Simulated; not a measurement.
In doubt: one-shot GW on d or f shells is unsure (in some of the runs), so the values of those runs are not to be relied on.

System: K2RbCoF6 (Fm-3m).

It takes space group Fm-3m (No. 225, cubic). The conventional cell has a = 8.955 Å, b = 8.955 Å, c = 8.955 Å, α = 90.00°, β = 90.00°, γ = 90.00°. K has 12 F at 3.19 Å nearest. Rb has 6 F at 2.61 Å nearest. Nearest to Co lie 6 F at 1.87 Å. Nearest to F lie 1 Co at 1.87 Å and 1 Rb at 2.61 Å and 4 K at 3.19 Å. Farther neighbours and most contacts between anions are not listed.

```cif
data_structure
_symmetry_space_group_name_H-M 'P 1'
_symmetry_Int_Tables_number 1
_cell_length_a 6.3320
_cell_length_b 6.3320
_cell_length_c 6.3320
_cell_angle_alpha 60.000
_cell_angle_beta 60.000
_cell_angle_gamma 60.000
_cell_volume 179.51
loop_
_atom_site_label
_atom_site_type_symbol
_atom_site_fract_x
_atom_site_fract_y
_atom_site_fract_z
_atom_site_occupancy
K1 K 0.75000 0.75000 0.75000 1
K2 K 0.25000 0.25000 0.25000 1
Rb3 Rb 0.50000 0.50000 0.50000 1
Co4 Co 0.00000 0.00000 0.00000 1
F5 F 0.79126 0.20874 0.20874 1
F6 F 0.20874 0.20874 0.79126 1
F7 F 0.20874 0.79126 0.79126 1
F8 F 0.20874 0.79126 0.20874 1
F9 F 0.79126 0.20874 0.79126 1
F10 F 0.79126 0.79126 0.20874 1
```

The cell and positions are those that the Materials Project relaxed with its own functionals (PBE, PBE+U or r2SCAN), kept fixed. In the band run's own cell and settings the largest force is 0.07 eV/Å.

Gaps computed with an electronic-structure code without a self-energy: PBEsol 1.39 eV, PBE 1.57 eV, PBE+SOC 1.52 eV, r2SCAN 2.61 eV and HSE06 5.40 eV. The mean ε∞ by PBE perturbation theory is 2.25.

Q: Estimate the G0W0@PBE gap with 4×4×4 mesh, 984 empty bands, screening to 180 eV, PAW set soft_1 files.

About 4.96 eV: on its mesh the run moves the gap from 1.57 eV by +3.39 eV. Among the scalar-relativistic levels given, HSE06 is nearest (+0.44 eV). One-shot corrections scale roughly with one over ε∞, here 0.45. Spin-orbit coupling is not in that value; its −0.05 eV at the PBE level would bring it to about 4.91 eV. Bands and cutoff are finite, so the gap is not at the basis limit. The miss can reach some tenths of an eV and take either sign; the mesh is an error of its own. The runs have no spin polarisation. For a closed low-spin shell that is the natural state; where a d or f shell is open it is a constraint, and the gap is then not the crystal's own. With d states at the gap, one-shot GW leans hard on its start. The many-body steps are scalar-relativistic: spin-orbit coupling is not in them.

Wall times in the study that this comes from, which may hold more runs than are used here (K2RbCoF6, 10 atoms, k-mesh 4×4×4), all on 1 × NVIDIA H100 80GB HBM3 (shared by up to 6 runs) with 2 threads of AMD EPYC 7R13 (Zen 3), shared host:

| run | level | cutoff | empty bands | screening cutoff | frequencies | wall time |
| --- | --- | --- | --- | --- | --- | --- |
| SCF and bands | PBE | 420 eV | – | – | – | 7.9 s |
| G0W0 | PBE | 420 eV | 984 | 180 eV | contour deformation | 49 s |
| SCF and bands | HSE06 | 420 eV | – | – | – | 32 s |
| SCF and bands | r2SCAN | 500 eV | – | – | – | 10 s |
| SCF and bands | PBE, spin-orbit | 420 eV | – | – | – | 9.1 s |
| dielectric response | PBE | 420 eV | – | – | – | 27 s |
| SCF and bands | PBEsol | 420 eV | – | – | – | 6.6 s |

[Paths, hosts, dates, memory and timing lines, banners, echoed tables and standing remarks are left out of the program output.]

[Logs are printed without paths, hosts, clocks, repeated set-up lines and the standing remarks that a program may print on its own settings, such as how far it seeks lower states.]

[Runs of the session that timed out or met a known fault of the program may be left out.]

[Cells called generated may have been cut or substituted from an entry of the Crystallography Open Database or the Materials Project.]

[Hosts, paths, dates, database ids (printed as entryN), source tags and the programs' standing remarks are cut or masked in the printed files.]
